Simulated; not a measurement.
**CS2NF5 (P-1): G0W0 under other settings**

Aim: change settings of a G0W0 run on CS2NF5 (P-1) and see what moves.

Program: an electronic-structure code. Level of theory: G0W0 on PBE, plane waves, PAW; PAW set soft_1. Results are calculated unless marked as measured.

This is a report of a sequence of runs, with most program output left out.

**1. The starting structure**

The cell holds 18 atoms: 2 C, 4 S, 2 N and 10 F. Cell: a = 4.851 Å, b = 7.407 Å, c = 7.946 Å, α = 97.5°, β = 90.7°, γ = 91.9°. It derives from CS2NF5.

Geometry: measured cell, ions relaxed with PBE. The runs that relaxed it are not among those shown.

**2. The base run: 2×2×2 mesh, 494 empty bands, screening to 84 eV, PAW set soft_1 files**

Now the one-shot GW correction: screening in the RPA, then the self-energy of the levels asked for. This step takes PAW set soft_1 files.

input.yaml reads:

```yaml
crystal:
  lattice:
    - [4.851, 0.0, 0.0]
    - [-0.2429962821, 7.4030130222, 0.0]
    - [-0.0929160701, -1.0366422871, 7.8775412009]
  atoms:
    - { symbol: C, position: [0.3704668563, 0.511281436, 0.7789674265] }
    - { symbol: C, position: [0.6295331437, 0.488718564, 0.2210325735] }
    - { symbol: S, position: [0.5069110792, 0.6743134807, 0.7030080864] }
    - { symbol: S, position: [0.4930889208, 0.3256865193, 0.2969919136] }
    - { symbol: S, position: [0.1123244275, 0.1912861656, 0.7728123248] }
    - { symbol: S, position: [0.8876755725, 0.8087138344, 0.2271876752] }
    - { symbol: "N", position: [0.2695326305, 0.3914099602, 0.8545470961] }
    - { symbol: "N", position: [0.7304673695, 0.6085900398, 0.1454529039] }
    - { symbol: F, position: [0.9498932602, 0.2824875867, 0.6277270521] }
    - { symbol: F, position: [0.0501067398, 0.7175124133, 0.3722729479] }
    - { symbol: F, position: [0.2661306003, 0.0907955868, 0.9117928285] }
    - { symbol: F, position: [0.7338693997, 0.9092044132, 0.0882071715] }
    - { symbol: F, position: [0.9605213198, -0.0004253749, 0.7012299471] }
    - { symbol: F, position: [0.0394786802, 1.0004253749, 0.2987700529] }
    - { symbol: F, position: [0.860244641, 0.2319621255, 0.89906027] }
    - { symbol: F, position: [0.139755359, 0.7680378745, 0.10093973] }
    - { symbol: F, position: [0.3582205304, 0.1401040865, 0.6410071536] }
    - { symbol: F, position: [0.6417794696, 0.8598959135, 0.3589928464] }
kpoints:
  mp_grid: { grid: [2, 2, 2] }
hamiltonian:
  xc: pbe
  pseudopotentials: { kind: paw, paw: { folder: soft_1 } }
scf:
  occupations: { method: fixed }
gw:
  n_empty_bands: 494
  ecut_chi: 84
  qp_bands: [v4, c4]
  qp_kpoints: band_edges
  screening: { model: contour_deformation }
```

Command:

```sh
$ dft run input.yaml --threads 2 --pin off --max-ram 92160MiB --backend cuda --events-out ev --progress --plain --runs-dir out --devices 1 --max-vram 13GiB
```

Run time: 33 s. Hardware: 1 × NVIDIA H100 80GB HBM3 (shared by 6 runs) with 2 threads of AMD EPYC 7R13 (Zen 3), shared host; peak memory 1.8 GiB; 45 s of CPU time.

Numbers from this step:

- bands summed: 550
- RPA ε∞ on this mesh (eigenvalues): 1.905, 1.960, 2.823
- plane waves in the screening matrix: 503
- q-points in the mesh: 8
- G0W0 gap on the mesh: 6.670 eV
- k of the valence top: 0, -0.5, 0
- k of the conduction bottom: 0, -0.5, -0.5
- starting gap on the mesh: 2.921 eV
- Z at the valence top: 0.7985
- Z at the conduction bottom: 0.8157
- least direct G0W0 gap on the computed points: 6.682 eV

The gap on the mesh goes from 2.92 eV to 6.67 eV, a correction of +3.75 eV. Between the two edge states, bare exchange in place of the xc potential would open the gap by 8.73 eV, and correlation takes back 4.98 eV.

**3. Variant: accuracy level**

Changes to input.yaml since step 2:

```diff
@@ -32,4 +32,4 @@
 gw:
-  n_empty_bands: 494
-  ecut_chi: 84
+  n_empty_bands: 642
+  ecut_chi: 100
   qp_bands: [v4, c4]
@@ -37 +37,2 @@
   screening: { model: contour_deformation }
+accuracy: high
```

Wall time 19 s (1 × NVIDIA H100 80GB HBM3 (shared by 6 runs) with 2 threads); peak memory 2.2 GiB; 23 s of CPU time.

The G0W0 gap on the mesh is 6.671 eV.

Against the base:

| setting | base | variant |
| --- | --- | --- |
| empty bands | 494 | 642 |
| screening cutoff (eV) | 84 | 100 |
| accuracy | - | high |

| quantity | variant | base |
| --- | --- | --- |
| starting gap on the mesh | 2.921 | 2.921 |
| G0W0 gap on the mesh | 6.671 | 6.670 |
| least direct G0W0 gap on the computed points | 6.682 | 6.682 |
| Z at the valence top | 0.797 | 0.798 |
| Z at the conduction bottom | 0.813 | 0.816 |

**4. Variant: static remainder**

This step: G0W0 on PBE, plane waves, norm-conserving pseudopotentials.

Changes to input.yaml since step 3:

```diff
@@ -28,3 +28,3 @@
   xc: pbe
-  pseudopotentials: { kind: paw, paw: { folder: soft_1 } }
+  pseudopotentials: { kind: nc }
 scf:
@@ -32,3 +32,3 @@
 gw:
-  n_empty_bands: 642
+  n_empty_bands: 298
   ecut_chi: 100
@@ -37,2 +37,2 @@
   screening: { model: contour_deformation }
-accuracy: high
+  static_remainder: true
```

Run time: 26 s. Hardware: 1 × NVIDIA H100 80GB HBM3 (shared by 6 runs) with 2 threads; peak memory 3.2 GiB.

Against the base:

| setting | base | variant |
| --- | --- | --- |
| files | PAW set soft_1 | norm-conserving |
| empty bands | 494 | 298 |
| screening cutoff (eV) | 84 | 100 |
| static remainder | - | true |

| quantity | variant | base |
| --- | --- | --- |
| starting gap on the mesh | 2.901 | 2.921 |
| G0W0 gap on the mesh | 6.597 | 6.670 |
| least direct G0W0 gap on the computed points | 6.606 | 6.682 |
| Z at the valence top | 0.796 | 0.798 |
| Z at the conduction bottom | 0.813 | 0.816 |

**5. What came out**

| Item | Value |
| --- | --- |
| base | 6.67 eV, 33 s |
| accuracy level | 6.67 eV, 19 s |
| static remainder | 6.60 eV, 26 s |

In words: Accuracy level: the gap moves by +0.001 eV. The variant differs from the base in empty bands, screening cutoff and accuracy together, so the change can't be laid to one of them. Static remainder: the gap moves by −0.07 eV (the plane-wave cutoff goes from 420 to 1320 eV); such settings are too crude to quote. The variant differs from the base in files, empty bands, screening cutoff and static remainder together, so the change can't be laid to one of them. This option needs pseudo pair densities, which the log warns can misplace gaps. All runs here use a coarse mesh and modest cutoffs; they test settings and are not final values. The 2×2×2 mesh is coarse for this cell (its supercell is 10 Å along the shortest edge). The RPA ε∞ on it, from the PBE start, is 1.90, 1.96 and 2.82; such meshes misread the long-range screening, most where the gap is narrow.

[Paths, hosts, dates, memory and timing lines, banners, echoed tables and standing remarks are left out of the program output.]

[Logs are printed without paths, hosts, clocks, repeated set-up lines and the standing remarks that a program may print on its own settings, such as how far it seeks lower states.]

[Runs of the session that timed out or met a known fault of the program may be left out.]

[Cells called generated may have been cut or substituted from an entry of the Crystallography Open Database or the Materials Project.]

[Hosts, paths, dates, database ids (printed as entryN), source tags and the programs' standing remarks are cut or masked in the printed files.]
